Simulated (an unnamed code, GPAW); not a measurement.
# Accuracy in the optics of Ni2TeSe (model structure)

Settings are changed, step by step, from a base run on Ni2TeSe (model structure). The structure is a model built here, which may or may not match a known phase. It was built so: 1 of the 2 Te atoms of the cell replaced by Se in the P6_3/mmc structure of NiTe. The cell is first relaxed with the unnamed code.

Method: DFT, revPBE, plane-wave PAW (GPAW data sets), scalar-relativistic, RPA, optical limit, in GPAW 26.7.0.

## 1. The structure

Symmetry: P-6m2, No. 187, hexagonal system. Conventional cell: a = 3.835 Å, b = 3.835 Å, c = 5.188 Å, α = 90.00°, β = 90.00°, γ = 120.00°. Nearest to Te lie 6 Ni at 2.57 Å. Se has 6 Ni at 2.57 Å nearest. Ni has 3 Se at 2.57 Å and 3 Te at 2.57 Å and 2 Ni at 2.59 Å nearest. 1 of the 2 Te atoms of the cell replaced by Se in the P6_3/mmc structure of NiTe. Farther neighbours and most contacts between anions are not listed.

## 2. Relaxation

The structure was built or cut out here, so it is relaxed before any spectrum is computed.

This step: DFT, revPBE, plane-wave PAW, default files, scalar-relativistic, relaxation (unnamed code).

input.yaml

```yaml
crystal:
  lattice:
    - [3.83466527, 0.0, 0.0]
    - [-1.91733263, 3.32091754, 0.0]
    - [0.0, 0.0, 5.18847557]
  atoms:
    - { symbol: Te, position: [0.33333333, 0.66666667, 0.25] }
    - { symbol: Se, position: [0.66666667, 0.33333333, 0.75] }
    - { symbol: Ni, position: [0.0, 0.0, 0.5], spin: 1.0 }
    - { symbol: Ni, position: [0.0, 0.0, 0.0], spin: 1.0 }
magnetization:
  spin_polarized: true
kpoints:
  mp_grid: { grid: [7, 7, 5] }
scf:
  occupations: { method: fermi_dirac, width: 0.05 }
hamiltonian:
  xc: revpbe
output:
  forces: true
  stress: true
relax:
  f_tol: 0.02
  max_steps: 50
  cell: {}
```

Run with:

```console
$ dft run input.yaml --threads 1 --pin off --max-ram 4096MiB --backend cpu --events-out ev --progress --plain --runs-dir out
```

Numbers of over 12 decimals in the logs are rounded to 6 here.

What it wrote:

```text
Engine: dft, aarch64-unknown-linux-gnu
Pseudopotentials: kind: paw
Pseudopotential: Te, paw, valence charge 16, recommended cutoff 420 eV (normal), Te.paw
Pseudopotential: Se, paw, valence charge 16, recommended cutoff 420 eV (normal), Se.paw
Pseudopotential: Ni, paw, valence charge 18, recommended cutoff 420 eV (normal), Ni.paw
[...]
cell:  # Å, volume = 69.8059 Å³
    - [3.902662, -2.937939337518737e-9, 0.0]
    - [-1.951331, 3.379804, 0.0]
    - [0.0, 0.0, 5.292245]
  atoms:
    - { symbol: Te, position: [0.333333, 0.666667, 0.25] }
    - { symbol: Se, position: [0.666667, 0.333333, 0.750000] }
    - { symbol: Ni, position: [0, 0, 0.507188] }
    - { symbol: Ni, position: [0, 0, -0.00718847] }
[key lines of the parts left out:]
SCF converged after 14 iterations
Magnetization: -0.0000 μB (34.0000 up, 34.0000 down)
Free energy (F): -24146.884919 eV
Fermi energy:    13.934707 eV
P = ⅓ Tr σ = -0.0190 GPa (-0.190 kbar)
```

Elapsed: 92 s, on 1 thread of Arm Neoverse V2, shared host; peak memory 0.41 GiB.

The steps of the relaxation:

```csv
step,energy less that of the first step (eV),largest force component (eV/Å),pressure (GPa),volume (Å³)
1,0.0000,0.4333,6.48,66.07
2,-0.0811,0.1553,0.08,69.76
3,-0.0836,0.0890,-0.07,69.86
4,-0.0848,0.0026,0.02,69.79
5,-0.0848,0.0013,0.00,69.81
6*,-0.0856,0.0015,-0.02,69.81
```

Relaxation steps marked * repeat the geometry before them on a plane-wave basis chosen anew for their cell, so energy and pressure can jump there.

The run keeps the 12 symmetry operations that it works with, so distortions that break them were not tested.

```
conventional cell, symmetrised  before  after  change
                         a (Å)   3.835  3.903  +1.8 %
                         b (Å)   3.835  3.903  +1.8 %
                         c (Å)   5.188  5.292  +2.0 %
              volume (Å³/atom)   16.52  17.45  +5.6 %
```

The atoms that moved most (Å, as changes of fractional coordinates times the final cell):

| atom | dx | dy | dz | length |
| --- | --- | --- | --- | --- |
| Ni3 | 0.000 | 0.000 | 0.038 | 0.038 |
| Ni4 | 0.000 | 0.000 | -0.038 | 0.038 |

The relaxed structure:

```xyz
4
Lattice="3.9027 0.0000 0.0000 -1.9513 3.3798 0.0000 0.0000 0.0000 5.2922" Properties=species:S:1:pos:R:3 pbc="T T T"
Te    0.0000    2.2532    1.3231
Se    1.9513    1.1266    3.9692
Ni    0.0000    0.0000    2.6842
Ni    0.0000    0.0000   -0.0380
```

The relaxation ends with a largest force component of 0.0015 eV/Å and a pressure of -0.02 GPa. No moment survives the cycle: this start ends non-magnetic.

## 3. Ground state

The self-consistent density comes first; it also tells whether there is a gap, which decides the occupations and the need for a Drude term.

This step: DFT, revPBE, plane-wave PAW (GPAW data sets), scalar-relativistic, ground state (GPAW 26.7.0).

gs.py

```python
from ase import Atoms
from ase.dft.bandgap import bandgap
from gpaw import GPAW, PW, FermiDirac

atoms = Atoms(['Te', 'Se', 'Ni', 'Ni'],
              cell=[[3.90266177, 0.00000000, 0.00000000],
                    [-1.95133088, 3.37980424, 0.00000000],
                    [0.00000000, 0.00000000, 5.29224520]],
              scaled_positions=[[0.33333333, 0.66666667, 0.25000000],
                                [0.66666667, 0.33333333, 0.75000000],
                                [1.00000000, 0.00000000, 0.50718847],
                                [1.00000000, 0.00000000, 0.99281153]],
              pbc=[True, True, True])
atoms.set_initial_magnetic_moments([0.0, 0.0, 1.0, 1.0])
atoms.calc = GPAW(mode=PW(400), xc='revPBE', kpts={'size': (7, 7, 4), 'gamma': True},
                  occupations=FermiDirac(0.05), maxiter=150, txt='gs.txt')
print('energy (eV)', atoms.get_potential_energy())
print('Fermi level (eV)', atoms.calc.get_fermi_level())
print('valence electrons', atoms.calc.get_number_of_electrons())
print('gap (eV)', bandgap(atoms.calc, output=None)[0])
print('direct gap (eV)', bandgap(atoms.calc, direct=True, output=None)[0])
print('moments', atoms.get_magnetic_moments().round(3).tolist())
atoms.calc.write('gs.gpw')
```

Run with:

```console
$ OMP_NUM_THREADS=1 python gs.py
```

What it wrote:

```text
__  _  _
 | _ |_)|_||  |
 |__||  | ||/\| - 26.7.0

Versions:
  Python: 3.12.14
  ASE:    3.29.0
  Numpy:  2.5.5
  Scipy:  1.18.1
  Libxc:  7.0.0

Input parameters:
  mode=PW(ecut=400.0),
  kpts=MonkhorstPack(size=(7, 7, 4), gamma=True),
  maxiter=150,
  occupations=Occupations(name='fermi-dirac', width=0.05, fixmagmom=False),
  xc=XC(name='revPBE')

Diagonalizing LCAO Hamiltonian
Converting LCAO to pw mode

[...]
|         28 |        16.761 |     0.000 |        16.762 |     0.000 |
|        ... |               |           |               |           |
|         31 |        18.383 |     0.000 |        18.383 |     0.000 |

No gap
No difference between direct/indirect transitions

--- standard output ---
energy (eV) -20.374832
Fermi level (eV) 8.451838
valence electrons 44.0
gap (eV) 0.0
direct gap (eV) 0.0
moments [0.0, -0.0, 0.0, -0.0]
[key lines of the parts left out:]
Converged in 15 steps
Free energy:     -20.388261
dipole moment: (-8.786106, -12.966111, 9.540827)  # |e|*Ang
```

Read-outs, printed or worked out from the files:

```
energy       : -20.37 eV
Fermi energy : 8.452 eV
electrons    : 44
```

There are states at the Fermi level within the smearing, so the occupations stay smeared and the carriers get a Drude term.

## 4. Bands for the response

At the fixed density, many empty bands are solved on the mesh of the response, since the spectrum sums over them.

This step: DFT, revPBE, plane-wave PAW (GPAW data sets), scalar-relativistic, bands at fixed density (GPAW 26.7.0).

nscf.py

```python
from ase.dft.bandgap import bandgap
from gpaw import GPAW, FermiDirac

calc = GPAW('gs.gpw').fixed_density(kpts={'size': (12, 12, 6), 'gamma': True}, nbands=62, convergence={'bands': 56},
                                    occupations=FermiDirac(0.05), txt='nscf.txt')
print('gap (eV)', bandgap(calc, output=None)[0])
print('direct gap (eV)', bandgap(calc, direct=True, output=None)[0])
print('top band over the Fermi level (eV)', min(calc.get_eigenvalues(kpt=k)[55] for k in range(len(calc.get_ibz_k_points()))) - calc.get_fermi_level())
calc.write('full.gpw', mode='all')
```

Run with:

```console
$ OMP_NUM_THREADS=1 python nscf.py
```

What it wrote:

```text
Diagonalizing LCAO Hamiltonian
Converting LCAO to pw mode
convergence criteria:
- Maximum integral of absolute [eigenst]ate change: 4e-08 eV^2 / valence electron
maximum number of iterations: 150

SCF iterations
|iter     |      energy | eigst |  dens |  magmom |
|iter:   1||             | +3.13 |       |  +0.0002|
|iter:   2||             | +2.21 |       |  +0.0002|
|iter:   3||             | +1.25 |       |  +0.0002|
[...]
|iter:  13||             | -6.53 |       |  +0.0002|
|iter:  14||             | -7.12 |       |  +0.0002|
|iter:  15||             | -7.59c|       |  +0.0002|
SCF steps: 15
  __  _  _
 | _ |_)|_||  |
 |__||  | ||/\| - 26.7.0

Versions:
  Python: 3.12.14
  ASE:    3.29.0
  Numpy:  2.5.5
  Scipy:  1.18.1
  Libxc:  7.0.0

Input parameters:
  mode=PW(ecut=400.0),
  convergence={'bands': 56},
  gpts=array([20, 20, 25]),
  kpts=MonkhorstPack(size=(12, 12, 6), gamma=True),
  maxiter=150,
  nbands=62,
  occupations=Occupations(name='fermi-dirac', width=0.05, fixmagmom=False),
  parallel={},
  xc=XC(name='revPBE')

--- standard output ---
gap (eV) 0.0
direct gap (eV) 0.0
top band over the Fermi level (eV) 26.187644
```

## 5. Dielectric function, RPA

Transitions between filled and empty bands, summed over the zone, give the optical response, so mesh, band count and broadening shape it.

The induced potential is part of this response.

This step: DFT, revPBE, plane-wave PAW (GPAW data sets), scalar-relativistic, RPA, optical limit (GPAW 26.7.0).

df.py

```python
from gpaw.response.df import DielectricFunction

df = DielectricFunction('full.gpw', frequencies={'type': 'nonlinear', 'domega0': 0.03, 'omega2': 8},
                        ecut=50,
                        eta=0.05,
                        nbands=56,
                        rate=0.1,
                        txt='df.txt')
for direction in ['x', 'z']:
    df.get_dielectric_function(xc='RPA', direction=direction, filename=f'df_{direction}.csv')
```

Run with:

```console
$ OMP_NUM_THREADS=1 python df.py
```

What it wrote:

```text
Using integrator: PointIntegrator
NonLinearFrequencyDescriptor(from 0.000 to 94.979 eV, 536 points)
Nonperiodic BCs:  [False False False]
Using integrator: PointIntegrator
NonLinearFrequencyDescriptor(from 0.000 to 94.979 eV, 536 points)
Nonperiodic BCs:  [False False False]
Using integrator: PointIntegrator

Calculating chi0 body with:
    Ground state adapter containing:
    Number of spins: 2
    Number of kpoints: 864
    Number of irreducible kpoints: 242
    Number of completely occupied states: 18
    Number of partially occupied states: 24

[...]
Integral kind: spectral function wings

Calculating drude chi0 with:
    Number of frequency points:536
    Plasma frequency decay rate: 0.1 eV

    Ground state adapter containing:
    Number of spins: 2
    Number of kpoints: 864
    Number of irreducible kpoints: 242
    Number of completely occupied states: 18
    Number of partially occupied states: 24

Symmetries of q_c:
    Direct symmetries (Uq -> q): 2
    Indirect symmetries (TUq -> q): 2
In total 4 allowed symmetries.

242 groups of equivalent kpoints. 71.990741% reduction.

Integral kind: intraband
Plasma frequency:
[[4.67+0.j   0.  -0.04j 0.  +0.02j]
 [0.  -0.04j 4.67+0.j   0.02-0.j  ]
 [0.  +0.02j 0.02-0.j   5.53+0.j  ]]
```

The Im ε has structure finer than the step of the table below, so its rows give means over 0.5 eV, whole bins alone (the curve runs from 0.305 to 15.0 eV). Peaks (eV: height): E ∥ x 0.94: 50.0; E ∥ z 3.68: 14.4.

Sum at mesh points, not converged in k. The Im ε by photon energy; means over each step:

```
photon energy (eV)  E ∥ x  E ∥ z
               1.0   37.6   37.3
               1.5   24.2   17.7
               2.0   14.3   8.07
               2.5   9.69   6.15
               3.0   8.51   7.56
               3.5   8.37   12.2
               4.0   9.04   9.38
               4.5   8.46   6.59
               5.0   7.01   4.94
               5.5   4.72   3.17
               6.0   3.73   4.95
               6.5   4.22   5.06
               7.0   5.40   6.26
               7.5   6.22   4.47
               8.0   6.44   3.24
               8.5   4.57   2.91
               9.0   3.18   3.71
               9.5   2.93   2.31
              10.0   2.82   3.02
              10.5   2.15   2.74
              11.0   2.17   2.72
              11.5   1.74   1.98
              12.0   1.47   1.61
              12.5   1.40   1.64
              13.0   1.15   1.47
              13.5   1.07   1.28
              14.0   1.10   1.19
              14.5   1.06   1.10
```

## 6. Carrier damping, 0.01 eV

The Drude term's damping is changed.

df.py: that of step 5 with these lines changed.

```diff
@@ -6,5 +6,5 @@
                         nbands=56,
-                        rate=0.1,
+                        rate=0.01,
                         txt='df.txt')
-for direction in ['x', 'z']:
+for direction in ['x']:
     df.get_dielectric_function(xc='RPA', direction=direction, filename=f'df_{direction}.csv')
```

Run with:

```console
$ OMP_NUM_THREADS=1 python df.py
```

What it wrote:

```text
Using integrator: PointIntegrator
NonLinearFrequencyDescriptor(from 0.000 to 94.979 eV, 536 points)
Nonperiodic BCs:  [False False False]
Using integrator: PointIntegrator
NonLinearFrequencyDescriptor(from 0.000 to 94.979 eV, 536 points)
Nonperiodic BCs:  [False False False]
Using integrator: PointIntegrator

Calculating chi0 body with:
    Ground state adapter containing:
    Number of spins: 2
    Number of kpoints: 864
    Number of irreducible kpoints: 242
    Number of completely occupied states: 18
    Number of partially occupied states: 24

[...]
Integral kind: spectral function wings

Calculating drude chi0 with:
    Number of frequency points:536
    Plasma frequency decay rate: 0.01 eV

    Ground state adapter containing:
    Number of spins: 2
    Number of kpoints: 864
    Number of irreducible kpoints: 242
    Number of completely occupied states: 18
    Number of partially occupied states: 24

Symmetries of q_c:
    Direct symmetries (Uq -> q): 2
    Indirect symmetries (TUq -> q): 2
In total 4 allowed symmetries.

242 groups of equivalent kpoints. 71.990741% reduction.

Integral kind: intraband
Plasma frequency:
[[4.67+0.j   0.  -0.04j 0.  +0.02j]
 [0.  -0.04j 4.67+0.j   0.02-0.j  ]
 [0.  +0.02j 0.02-0.j   5.53+0.j  ]]
```

The Im ε has structure finer than the step of the table below, so its rows give means over 0.5 eV, whole bins alone (the curve runs from 0.305 to 15.0 eV). Peaks (eV: height): base run 0.94: 50.0; carrier damping, 0.01 eV 0.94: 45.4.

The runs together. Im ε against photon energy; means over each step:

| photon energy (eV) | base run | carrier damping, 0.01 eV |
| --- | --- | --- |
| 1.0 | 37.6 | 33.3 |
| 1.5 | 24.2 | 23.0 |
| 2.0 | 14.3 | 13.8 |
| 2.5 | 9.69 | 9.44 |
| 3.0 | 8.51 | 8.36 |
| 3.5 | 8.37 | 8.28 |
| 4.0 | 9.04 | 8.98 |
| 4.5 | 8.46 | 8.42 |
| 5.0 | 7.01 | 6.98 |
| 5.5 | 4.72 | 4.70 |
| 6.0 | 3.73 | 3.71 |
| 6.5 | 4.22 | 4.20 |
| 7.0 | 5.40 | 5.39 |
| 7.5 | 6.22 | 6.21 |
| 8.0 | 6.44 | 6.43 |
| 8.5 | 4.57 | 4.56 |
| 9.0 | 3.18 | 3.17 |
| 9.5 | 2.93 | 2.93 |
| 10.0 | 2.82 | 2.82 |
| 10.5 | 2.15 | 2.15 |
| 11.0 | 2.17 | 2.17 |
| 11.5 | 1.74 | 1.73 |
| 12.0 | 1.47 | 1.46 |
| 12.5 | 1.40 | 1.40 |
| 13.0 | 1.15 | 1.15 |
| 13.5 | 1.07 | 1.07 |
| 14.0 | 1.10 | 1.09 |
| 14.5 | 1.06 | 1.05 |

## 7. One more variant

In this try the input is made faulty on purpose, to show what that does.

df.py: that of step 6 with these lines changed.

```diff
@@ -6,5 +6,5 @@
                         nbands=56,
-                        rate=0.01,
+                        rate=0.1,
                         txt='df.txt')
-for direction in ['x']:
+for direction in ['w']:
     df.get_dielectric_function(xc='RPA', direction=direction, filename=f'df_{direction}.csv')
```

Run with:

```console
$ OMP_NUM_THREADS=1 python df.py
```

What it wrote:

```text
Using integrator: PointIntegrator
NonLinearFrequencyDescriptor(from 0.000 to 94.979 eV, 536 points)
Nonperiodic BCs:  [False False False]
Using integrator: PointIntegrator
NonLinearFrequencyDescriptor(from 0.000 to 94.979 eV, 536 points)
Nonperiodic BCs:  [False False False]
Using integrator: PointIntegrator

Calculating chi0 body with:
    Ground state adapter containing:
    Number of spins: 2
    Number of kpoints: 864
    Number of irreducible kpoints: 242
    Number of completely occupied states: 18
    Number of partially occupied states: 24

    Linear response parametrization:
    q_c: [0.0, 0.0, 0.0]
    Number of frequency points: 536
    Planewave cutoff: 50.0
    Number of bands: 56
    Number of planewaves: 55
    Broadening (eta): 0.05

Integrating chi0 body.

Symmetries of q_c:
    Direct symmetries (Uq -> q): 2
    Indirect symmetries (TUq -> q): 2
In total 4 allowed symmetries.

242 groups of equivalent kpoints. 71.990741% reduction.

Integral kind: spectral function

Calculating chi0 optical extensions with:
    Ground state adapter containing:
    Number of spins: 2
    Number of kpoints: 864
    Number of irreducible kpoints: 242
    Number of completely occupied states: 18
    Number of partially occupied states: 24

    Linear response parametrization:
    Number of frequency points: 536
    Planewave cutoff: 50.0
    Number of bands: 56
    Number of planewaves: 55
    Broadening (eta): 0.05
Integrating chi0 head and wings.

Symmetries of q_c:
    Direct symmetries (Uq -> q): 2
    Indirect symmetries (TUq -> q): 2
In total 4 allowed symmetries.

242 groups of equivalent kpoints. 71.990741% reduction.

Integral kind: spectral function wings

Calculating drude chi0 with:
    Number of frequency points:536
    Plasma frequency decay rate: 0.1 eV

    Ground state adapter containing:
    Number of spins: 2
    Number of kpoints: 864
    Number of irreducible kpoints: 242
    Number of completely occupied states: 18
    Number of partially occupied states: 24

Symmetries of q_c:
    Direct symmetries (Uq -> q): 2
    Indirect symmetries (TUq -> q): 2
In total 4 allowed symmetries.

242 groups of equivalent kpoints. 71.990741% reduction.

Integral kind: intraband
Plasma frequency:
[[4.67+0.j   0.  -0.04j 0.  +0.02j]
 [0.  -0.04j 4.67+0.j   0.02-0.j  ]
 [0.  +0.02j 0.02-0.j   5.53+0.j  ]]

--- standard output ---
[traceback left out]
KeyError: 'w'
```

The run ended with an error.

The fault put into the input: a direction that is no axis.

The base run's input doesn't have this fault.

(Part 1 of 2 ends here.)

[Machine, clock and banner lines and Python warnings are left out of the logs.]

[Logs are printed without paths, hosts, clocks, repeated set-up lines and the standing remarks that a program may print on its own settings, such as how far it seeks lower states.]

[Hosts, paths, dates, database ids (printed as entryN), source tags and the programs' standing remarks are cut or masked in the printed files.]
